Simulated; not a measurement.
**Angle-resolved view of bilayer ZrBrN**

How far below the vacuum do the levels of bilayer ZrBrN lie, and where along the normal do they sit?

Method: DFT, PBEsol, plane-wave PAW, default files, scalar-relativistic.

Report form: the programs' logs are mostly left out.

### Step 1. Set-up

The structure is trigonal, space group R-3m (No. 166). The conventional cell has a = 3.654 Å, b = 3.654 Å, c = 30.452 Å, α = 90.00°, β = 90.00°, γ = 120.00°. Zr has 4 N at 2.15 to 2.16 Å and 3 Br at 2.89 Å nearest. Br has 3 Zr at 2.89 Å nearest. N has 4 Zr at 2.15 to 2.16 Å nearest. Farther neighbours and most contacts between anions are not listed.

As a file:

```cif
data_structure
_symmetry_space_group_name_H-M 'R-3m:H'
_symmetry_Int_Tables_number 166
_cell_length_a 3.6541
_cell_length_b 3.6541
_cell_length_c 30.4524
_cell_angle_alpha 90.000
_cell_angle_beta 90.000
_cell_angle_gamma 120.000
_cell_volume 352.14
loop_
_atom_site_label
_atom_site_type_symbol
_atom_site_symmetry_multiplicity
_atom_site_Wyckoff_symbol
_atom_site_fract_x
_atom_site_fract_y
_atom_site_fract_z
_atom_site_occupancy
Zr1 Zr 6 c 0.00000 0.00000 0.12403 1
Br1 Br 6 c 0.33333 0.66667 0.05904 1
N1 N 6 c 0.00000 0.00000 0.19505 1
```

### Step 2. The crystal that the slab is cut from

The crystal itself, as given and without relaxation, is the reference for what the surface changes.

input.yaml reads:

```yaml
crystal:
  lattice:
    - [1.8270610019, 1.0548541613, 10.1508053798]
    - [-1.8270610019, 1.0548541613, 10.1508053798]
    - [0.0, -2.1097083225, 10.1508053798]
  atoms:
    - { symbol: Zr, position: [0.12402943, 0.12402943, 0.12402943] }
    - { symbol: Zr, position: [0.87597057, 0.87597057, 0.87597057] }
    - { symbol: Br, position: [0.39237014, 0.39237014, 0.39237014] }
    - { symbol: Br, position: [0.60762986, 0.60762986, 0.60762986] }
    - { symbol: "N", position: [0.19505355, 0.19505355, 0.19505355] }
    - { symbol: "N", position: [0.80494645, 0.80494645, 0.80494645] }
kpoints:
  mp_grid: { grid: [8, 8, 8] }
scf:
  occupations: { method: fermi_dirac, width: 0.02 }
  n_extra_bands: 4
hamiltonian:
  xc: pbesol
  pseudopotentials: { kind: paw }
output:
  forces: true
  stress: true
```

Launch:

```bash
> dft run input.yaml --threads 4 --pin off --max-ram 12288MiB --backend cpu --events-out ev --progress --plain --runs-dir out
```

It took 3.2 s on 4 threads of Intel Xeon Platinum 8488C (Sapphire Rapids), shared host; peak memory 0.58 GiB; 8.8 s of CPU time.

This step gave:

```
free energy         : -14497.6184 eV
Fermi energy        : 8.457 eV
gap by band count   : 1.604 eV
symmetry operations : 12
pressure            : -2.810 GPa
```

The largest force, 0.20 eV/Å, shows that the atoms would still move at this level, mesh and basis. At -2.8 GPa the cell is away from the equilibrium volume of this level: left free, it would shrink.

### Step 3. Relaxation

System of this step: ZrBrN. The cell holds 12 atoms: 4 Br, 4 Zr and 4 N. Cell: a = 3.654 Å, b = 3.654 Å, c = 31.706 Å, α = 90.0°, β = 90.0°, γ = 120.0°. It derives from ZrBrN. How the cell was made: sheets cut from a layered crystal; 2 sheets. Regions: L1, 1 atom (1 Br); L2, 2 atoms (1 N and 1 Zr); L3, 2 atoms (1 Zr and 1 N); mid, 2 atoms (2 Br); rest, 5 atoms (2 Zr, 2 N and 1 Br). Vacuum lies along c.

The cut or typed positions aren't at rest, and spectra shift with geometry, so the relaxation comes first. A dispersion term is on, which sets the spacing of the sheets.

input.yaml reads:

```yaml
crystal:
  lattice:
    - [3.654122004, 0.0, 0.0]
    - [-1.827061002, 3.164562484, 0.0]
    - [0.0, 0.0, 31.7059839513]
  atoms:
    - { symbol: Br, position: [0.666666667, 0.333333333, 0.763451593] }
    - { symbol: Zr, position: [0.0, 0.0, 0.7010286] }
    - { symbol: "N", position: [0.333333333, 0.666666667, 0.687341667] }
    - { symbol: "N", position: [0.0, 0.0, 0.632812579] }
    - { symbol: Zr, position: [0.333333333, 0.666666667, 0.619125646] }
    - { symbol: Br, position: [0.666666667, 0.333333333, 0.556702653] }
    - { symbol: Br, position: [0.0, 0.0, 0.443297347] }
    - { symbol: Zr, position: [0.333333333, 0.666666667, 0.380874354] }
    - { symbol: "N", position: [0.666666667, 0.333333333, 0.367187421] }
    - { symbol: "N", position: [0.333333333, 0.666666667, 0.312658333] }
    - { symbol: Zr, position: [0.666666667, 0.333333333, 0.2989714] }
    - { symbol: Br, position: [0.0, 0.0, 0.236548407] }
kpoints:
  mp_grid: { grid: [6, 6, 1] }
scf:
  occupations: { method: fermi_dirac, width: 0.02 }
  n_extra_bands: 11
hamiltonian:
  xc: pbesol
  pseudopotentials: { kind: paw }
  dispersion: d3bj
output:
  forces: true
  write_potential: true
  volumetric_format: []
relax:
  f_tol: 0.03
  max_steps: 45
```

Wall time 12 s (4 threads); peak memory 0.96 GiB; 43 s of CPU time.

The steps of the relaxation:

| step | energy less that of the first step (eV) | largest force component (eV/Å) |
| --- | --- | --- |
| 1 | 0.0000 | 0.2928 |
| 2 | -0.0267 | 0.3809 |
| 3 | -0.1040 | 0.1259 |
| 4 | -0.1172 | 0.0372 |
| 5 | -0.1232 | 0.0129 |
| 6 | -0.1255 | 0.0119 |

Forces are held to the 12 operations that the run works with; a distortion that breaks them can't arise in this run.

The atoms that moved most (Å):

| atom | dx | dy | dz | length |
| --- | --- | --- | --- | --- |
| Br1 | 0.000 | 0.000 | -0.482 | 0.482 |
| Br12 | 0.000 | 0.000 | 0.482 | 0.482 |
| Zr11 | 0.000 | 0.000 | 0.441 | 0.441 |
| Zr2 | 0.000 | 0.000 | -0.441 | 0.441 |
| N10 | 0.000 | 0.000 | 0.423 | 0.423 |
| N3 | 0.000 | 0.000 | -0.423 | 0.423 |
| N9 | 0.000 | 0.000 | 0.406 | 0.406 |
| N4 | 0.000 | 0.000 | -0.406 | 0.406 |

A gap read on the k-mesh alone can miss the band edges.

Numbers from this step:

```
free energy                                                         : -28998.4121 eV
Fermi energy                                                        : 3.433 eV
gap on the k-mesh                                                   : 1.494 eV
ionisation potential, upper face                                    : 6.158 eV
upper vacuum level less the lowest empty level (Kohn–Sham affinity) : 4.664 eV
ionisation potential, lower face                                    : 6.158 eV
```

The relaxation ends 10 meV an atom lower, with a largest force component of 0.012 eV/Å.

### Step 4. Bands by layer

This is the main run. States are solved along the surface zone's path and weighed by where they lie along the normal, since photoemission sees the top layers.

input.yaml reads:

```yaml
crystal:
  lattice:
    - [3.654122004, 0.0, 0.0]
    - [-1.827061002, 3.164562484, 0.0]
    - [0.0, 0.0, 31.7059839513]
  atoms:
    - { symbol: Br, position: [0.6666666667, 0.3333333333, 0.7482623082] }
    - { symbol: Zr, position: [0.0, 0.0, 0.6871072285] }
    - { symbol: "N", position: [0.3333333333, 0.6666666667, 0.673997087] }
    - { symbol: "N", position: [0.0, 0.0, 0.6199962195] }
    - { symbol: Zr, position: [0.3333333333, 0.6666666667, 0.6068970397] }
    - { symbol: Br, position: [0.6666666667, 0.3333333333, 0.5461019869] }
    - { symbol: Br, position: [0.0, 0.0, 0.4538980131] }
    - { symbol: Zr, position: [0.3333333333, 0.6666666667, 0.3931029603] }
    - { symbol: "N", position: [0.6666666667, 0.3333333333, 0.3800037805] }
    - { symbol: "N", position: [0.3333333333, 0.6666666667, 0.326002913] }
    - { symbol: Zr, position: [0.6666666667, 0.3333333333, 0.3128927715] }
    - { symbol: Br, position: [0.0, 0.0, 0.2517376918] }
kpoints:
  mp_grid: { grid: [12, 12, 1] }
scf:
  occupations: { method: fermi_dirac, width: 0.02 }
  n_extra_bands: 13
hamiltonian:
  xc: pbesol
  pseudopotentials: { kind: paw }
output:
  forces: true
  write_potential: true
  volumetric_format: []
  efg: { contact_densities: true }
  dos:
    projected: true
    de: 0.05
    e_range: [-30, 12]
    method: { smearing: { sigma: 0.12, scheme: gaussian } }
  eigenstates:
    kpoints:
      - [0.33333333, 0.33333333, 0.0]
      - [0.3125, 0.3125, 0.0]
      - [0.29166667, 0.29166667, 0.0]
      - [0.27083333, 0.27083333, 0.0]
      - [0.25, 0.25, 0.0]
      - [0.22916667, 0.22916667, 0.0]
      # [... 30 more points ...]
      - [0.375, 0.25, 0.0]
      - [0.35416667, 0.29166667, 0.0]
    e_range: [-8.0, 6.0]
    unfold:
      supercell_matrix: [[1, 0, 0], [0, 1, 0], [0, 0, 1]]
      layers:
        axis: 3
        edges: [0.125578, 0.353003, 0.398733, 0.601267, 0.646996, 0.874421]
```

Wall time 14 s (4 threads); peak memory 1.2 GiB.

This step gave:

| Item | Value |
| --- | --- |
| free energy | -28995.2034 eV |
| Fermi energy | 3.440 eV |
| zero of energy | valence-band maximum |
| share of occupied states in no projected shell | 0.004 of the occupied states in the window |
| upper vacuum level less the lowest empty level (Kohn–Sham affinity) | 4.665 eV |

A(k,E), total over k along the path and E. Zero: valence-band maximum.

Ten even steps from '_' (0.1 eV⁻¹) to '@' (9.5 eV⁻¹), each cell a mean:
```
++****++==--::::====..__..__..::==----======++++++******++++
==++++++====--::..--++==----====::::--==============++++++==
____..::==++++++++====++****==----==--======----====..______
....::::::::::--====================++====++++++::::::::....
::::....::::::::----++++++++++==--::..______....::..__..::::
____..::________________....______________________..::..____
::::..________________________________________________..::::
____________________________________________________________
____________________________________________________________
......______..::::--------------::....________________......
..::::------::::::--++%%@@@@**==----------------====--::::..
----====++++++******##++--==**##****++++++********++====----
====++****##**++++++::::..::::==++++**######**++++++==++====
****======++++++==::::::..::::::--++++========--==++++++****
####**++======++++==--::::::::--++**++==--==++********%%%%##
##**##########++==++##########**====**######******####****##
++++++******++++**####%%%%%%####****++++++++++======++++++++
==============--------::::::------------::............--====
______________________________________..::::::::::::::..____
____________________________________________________________
____________________________________________________________
____________________________________________________________
```
Columns: k along the path (Å⁻¹) from 0 to 2.71; rows upwards: E (eV) from -6.96 to 4.96.

A(k,E), top over k along the path and E. Zero: valence-band maximum.

Ten even steps from '_' (0.02 eV⁻¹) to '@' (2.51 eV⁻¹), each cell a mean:
```
****++++==--::::====..........::==--::====++++++++**********
====++++====--::..--++==----====::::--==============++++====
______::--==++++++====++**++==----------====----==--..______
....::::::::::----====--------============++++==::::::::....
::......::::::::::--++++++++++==--::..________..::..__....::
____..::________________....______________________..::..____
::::..________________________________________________..::::
____________________________________________________________
____________________________________________________________
......______....::::----------::::....________________......
..::::------::::::--++%%@@@@**==------------------==--::::..
------========++++++**==::--++**++++++++++******++====------
====++**######******::......::==******######****++++========
**++==========++==::::::::::::::--======----------++**++++**
####**==----====++==--::::::::--++++==----==++****++**%%%%##
****########**++==++**##%%####++====**####************++****
==++++++++++++++****####%%%%####**++++++++++++======++++++==
--------------------::::....::::------::..............::----
______________________________________..::::::::::::::..____
____________________________________________________________
____________________________________________________________
____________________________________________________________
```
Columns: k along the path (Å⁻¹) from 0 to 2.71; rows upwards: E (eV) from -6.96 to 4.96.

A(k,E), middle over k along the path and E. Zero: valence-band maximum.

Ten even steps from '0' (0.02 eV⁻¹) to '9' (3.90 eV⁻¹), each cell a mean:
```
333322112200000132122333343333
333322211132223211223333333333
000122233223433222222211221000
001111112222222222222222101100
100001111233333221000000000001
000000000000000000000000000000
000000000000000000000000000000
000000000000000000000000000000
000000000000000000000000000000
000000011222222211000000000000
000111112357995332221111111000
222233466676457766543333222222
223344434532222443455555543322
333344444211111134333344444333
666433333211111234332233345666
665444432223233222344444445556
333444222223333222334443334433
433322222221112222222111111234
000000000000000000001111121100
000000000000000000000000000000
000000000000000000000000000000
000000000000000000000000000000
```
Columns: k along the path (Å⁻¹) from 0 to 2.71; rows upwards: E (eV) from -6.96 to 4.96.

Peaks of A(k,E) at the labelled points: for each region the eleven nearest the zero at most, each over 6 % of that point's highest, and the highest may be left out; weight and spread sum the levels within three half widths or 0.3 eV, so near peaks share levels. Peaks of the spectral function, the first 40 of 94 rows:

| point | weight on | E (eV) | A (1/eV) | weight near the peak | rms spread of levels (eV) |
| --- | --- | --- | --- | --- | --- |
| K | total | -4.36 | 8.662 | 4 | 0.038 |
| K | total | -3.78 | 6.491 | 5 | 0.17 |
| K | total | -3.44 | 7.997 | 6 | 0.206 |
| K | total | -2.88 | 9.932 | 6 | 0.234 |
| K | total | -2.36 | 9.037 | 4 | 0.047 |
| K | total | -1.54 | 8.908 | 4 | 0.021 |
| K | total | -0.42 | 4.566 | 2 | 0 |
| K | total | 1.5 | 4.427 | 2 | 0 |
| K | total | 2.72 | 4.461 | 2 | 0 |
| K | total | 4.38 | 8.623 | 4 | 0.037 |
| K | total | 4.92 | 6.933 | 4 | 0.092 |
| K | top | -4.34 | 2.019 | 0.918 | 0.036 |
| K | top | -3.78 | 1.601 | 1.323 | 0.175 |
| K | top | -3.44 | 2.145 | 1.458 | 0.194 |
| K | top | -2.86 | 2.797 | 1.335 | 0.146 |
| K | top | -2.36 | 2.407 | 0.988 | 0.02 |
| K | top | -1.56 | 2.207 | 0.989 | 0.02 |
| K | top | -0.42 | 1.138 | 0.499 | 0 |
| K | top | 1.5 | 1.103 | 0.498 | 0 |
| K | top | 2.72 | 1.121 | 0.502 | 0 |
| K | top | 4.4 | 2.188 | 0.982 | 0.033 |
| K | top | 4.9 | 2.079 | 1.023 | 0.08 |
| K | middle | -4.38 | 3.189 | 1.47 | 0.027 |
| K | middle | -3.46 | 3.066 | 2.012 | 0.156 |
| K | middle | -2.9 | 3.615 | 2.057 | 0.152 |
| K | middle | -2.36 | 1.564 | 0.629 | 0.057 |
| K | middle | -1.52 | 2.331 | 1.05 | 0.014 |
| K | middle | -0.42 | 0.344 | 0.123 | 0 |
| K | middle | 1.5 | 0.617 | 0.272 | 0 |
| K | middle | 2.72 | 0.838 | 0.372 | 0 |
| K | middle | 4.34 | 2.474 | 1.127 | 0.02 |
| Γ | total | -4.12 | 11.45 | 7 | 0.17 |
| Γ | total | -3.54 | 10.95 | 7 | 0.201 |
| Γ | total | -2.5 | 2.841 | 1 | 0 |
| Γ | total | -1.9 | 2.799 | 1 | 0 |
| Γ | total | -0.78 | 13.06 | 8 | 0.1 |
| Γ | total | -0.3 | 4.118 | 6 | 0.286 |
| Γ | total | -0.02 | 3.354 | 2 | 0.14 |
| Γ | total | 2.52 | 9.014 | 4 | 0.001 |
| Γ | total | 3.08 | 5.449 | 2 | 0.002 |

The DOS has structure finer than the step of the table below, so its rows give means over 2 eV, whole bins alone (the curve runs from -28.5 to 4.67 eV). Peaks (eV: height): total -26.6: 29.1, -26.2: 53.0, -14.1: 16.9, -3.7: 18.1; Br 4p -3.8: 6.24, -3.0: 6.80, -1.8: 8.73, -1.3: 7.38; N 2p -26.2: 1.01, -3.7: 6.81, -1.3: 5.19, -0.7: 4.61; Zr 4d 2.8: 6.72, 3.2: 5.89, 3.9: 7.77, 4.3: 7.88; N 2s -12.4: 10.8.

* holds the states left over by the projection beside any projected weight of its own. The DOS by E, zero at the valence-band maximum; means over each step; 7 of 9 lines; values in states/eV/cell:

| E (eV) | total | Br 4p | N 2p | Zr 4d | N 2s | Zr 5s | Zr 5p* |
| --- | --- | --- | --- | --- | --- | --- | --- |
| -26 | 12.0 | 0.0328 | 0.212 | 0.0407 | 0.121 | 0.0393 | 0 |
| -24 | 0 | 0 | 0 | 0 | 0 | 0 | 0 |
| -22 | 0 | 0 | 0 | 0 | 0 | 0 | 0 |
| -20 | 0 | 0 | 0 | 0 | 0 | 0 | 0 |
| -18 | 0 | 0 | 0 | 0 | 0 | 0 | 0 |
| -16 | 0.0230 | 6.9e-5 | 8.6e-5 | 1.6e-4 | 8.1e-4 | 0.00536 | 7.6e-5 |
| -14 | 4.24 | 0.0202 | 0.0119 | 0.196 | 0.190 | 0.316 | 0.0299 |
| -12 | 3.74 | 0.00702 | 0.0104 | 0.648 | 2.60 | 0.212 | 0.160 |
| -10 | 0 | 0 | 0 | 0 | 0 | 0 | 0 |
| -8 | 0 | 0 | 0 | 0 | 0 | 0 | 0 |
| -6 | 0.297 | 0.0780 | 0.105 | 0.0798 | 2.1e-4 | 0.0299 | 0.00259 |
| -4 | 10.6 | 3.76 | 3.63 | 2.60 | 0.0544 | 0.308 | 0.182 |
| -2 | 10.6 | 5.86 | 3.00 | 1.44 | 0.0375 | 0.108 | 0.156 |
| 0 | 2.43 | 0.848 | 1.28 | 0.226 | 0.00516 | 0.0142 | 0.0467 |
| 2 | 2.30 | 0.0871 | 0.187 | 1.94 | 0.00792 | 0.0189 | 0.0563 |

Simulated valence spectra by photon energy, shown to 13 eV, since a deeper line would dwarf them at some energies; the 100 % can be that line's tail at the edge; this run's widths, added to any smearing of the DOS itself: Gaussian 0.45 eV, Lorentzian 0.1 eV plus 0.03 an eV of depth. Intensity against binding energy, zero at the valence-band maximum; values in % of the maximum within 13 eV:

| binding energy (eV) | 21.2 eV | 150 eV | 1486.7 eV | 5414.7 eV | 8047.8 eV |
| --- | --- | --- | --- | --- | --- |
| -1 | 0.962 | 1.11 | 1.11 | 1.21 | 1.26 |
| 0 | 8.26 | 8.97 | 7.03 | 7.15 | 7.24 |
| 1 | 62.7 | 66.4 | 61.1 | 62.2 | 62.4 |
| 2 | 88.7 | 94.7 | 96.5 | 96.8 | 97.0 |
| 3 | 76.9 | 78.8 | 78.3 | 76.6 | 77.1 |
| 4 | 82.3 | 81.6 | 74.4 | 69.4 | 69.3 |
| 5 | 20.0 | 19.3 | 18.2 | 18.0 | 18.6 |
| 6 | 1.85 | 2.13 | 2.16 | 2.35 | 2.50 |
| 7 | 0.763 | 1.17 | 1.28 | 1.55 | 1.72 |
| 8 | 0.442 | 1.01 | 1.13 | 1.49 | 1.70 |
| 9 | 0.292 | 1.14 | 1.24 | 1.72 | 2.01 |
| 10 | 0.209 | 1.66 | 1.67 | 2.32 | 2.74 |
| 11 | 0.157 | 3.53 | 3.08 | 3.98 | 4.67 |
| 12 | - | 24.6 | 17.1 | 16.0 | 17.3 |

Maxima picked by a test of local sharpness, so broad peaks and shoulders can be missing; peaks within 0.45 eV of a curve's cut are left out. Valence peaks, by row:

| photon energy (eV) | binding energy (eV) | height (% of the maximum within 13 eV) | main shell | its share (%) |
| --- | --- | --- | --- | --- |
| 21.2 | 3.66 | 100 | Br 4p | 40.85 |
| 21.2 | 1.86 | 92.27 | Br 4p | 65.62 |
| 150 | 26.31 | 103.2 | Zr 4p | 96.49 |
| 150 | 14.21 | 78.74 | Br 4s | 92.74 |
| 150 | 12.56 | 64.26 | N 2s | 79.43 |
| 150 | 3.66 | 100 | Br 4p | 46.05 |
| 150 | 1.86 | 99.13 | Br 4p | 69.7 |
| 1487 | 26.31 | 365.2 | Zr 4p | 99.47 |
| 1487 | 14.21 | 91.96 | Br 4s | 93.72 |
| 1487 | 12.61 | 43.83 | N 2s | 63.51 |
| 1487 | 3.66 | 89.64 | Br 4p | 67.01 |
| 1487 | 1.86 | 100 | Br 4p | 86.03 |
| 5415 | 26.31 | 535 | Zr 4p | 99.64 |
| 5415 | 14.26 | 190.6 | Br 4s | 96.95 |
| 5415 | 12.71 | 41.74 | N 2s | 47.24 |
| 5415 | 3.66 | 82.92 | Br 4p | 79.41 |
| 5415 | 1.86 | 100 | Br 4p | 92.32 |
| 8048 | 26.31 | 578.4 | Zr 4p | 99.63 |
| 8048 | 14.26 | 250.9 | Br 4s | 97.41 |
| 8048 | 12.76 | 46.18 | Br 4s | 45.8 |
| 8048 | 3.61 | 82.66 | Br 4p | 80.53 |
| 8048 | 1.86 | 100 | Br 4p | 92.94 |

The planar mean, electrostatic potential oscillates, so the rows of the table below give means over windows of 2.35 Å about each position, cut where the curve ends. Its maxima inside the range that stand out by 2 % of the span (Å: eV): 8.8: -0.955, 11.2: 0.892, 13.5: -0.955, 15.9: 5.27, 18.2: -0.955, 20.6: 0.892, 22.9: -0.955. Its minima: 8.1: -9.10, 10.1: -16.9, 12.3: -16.9, 14.4: -9.25, 17.3: -9.25, 19.4: -16.9, 21.6: -16.9, 23.6: -9.10.

From the valence-band maximum. Table of planar mean, electrostatic potential by z; means over each step:

| z (Å) | planar mean, electrostatic potential (eV) |
| --- | --- |
| 1.18 | 6.16 |
| 3.53 | 6.16 |
| 5.88 | 5.84 |
| 8.23 | -4.12 |
| 10.58 | -7.98 |
| 12.93 | -8.68 |
| 15.28 | -0.232 |
| 17.63 | -4.56 |
| 19.98 | -8.02 |
| 22.33 | -8.57 |
| 24.68 | 0.624 |
| 27.03 | 6.15 |
| 29.38 | 6.16 |

[end of part 1 of 2]

[Logs are printed without paths, hosts, clocks, repeated set-up lines and the standing remarks that a program may print on its own settings, such as how far it seeks lower states.]

[Hosts, paths, dates, database ids (printed as entryN), source tags and the programs' standing remarks are cut or masked in the printed files.]

[Maps of the electrostatic potential energy from the program leave out the sawtooth potential of an applied field or a dipole correction, so their vacuum need not be flat; work functions include it.]
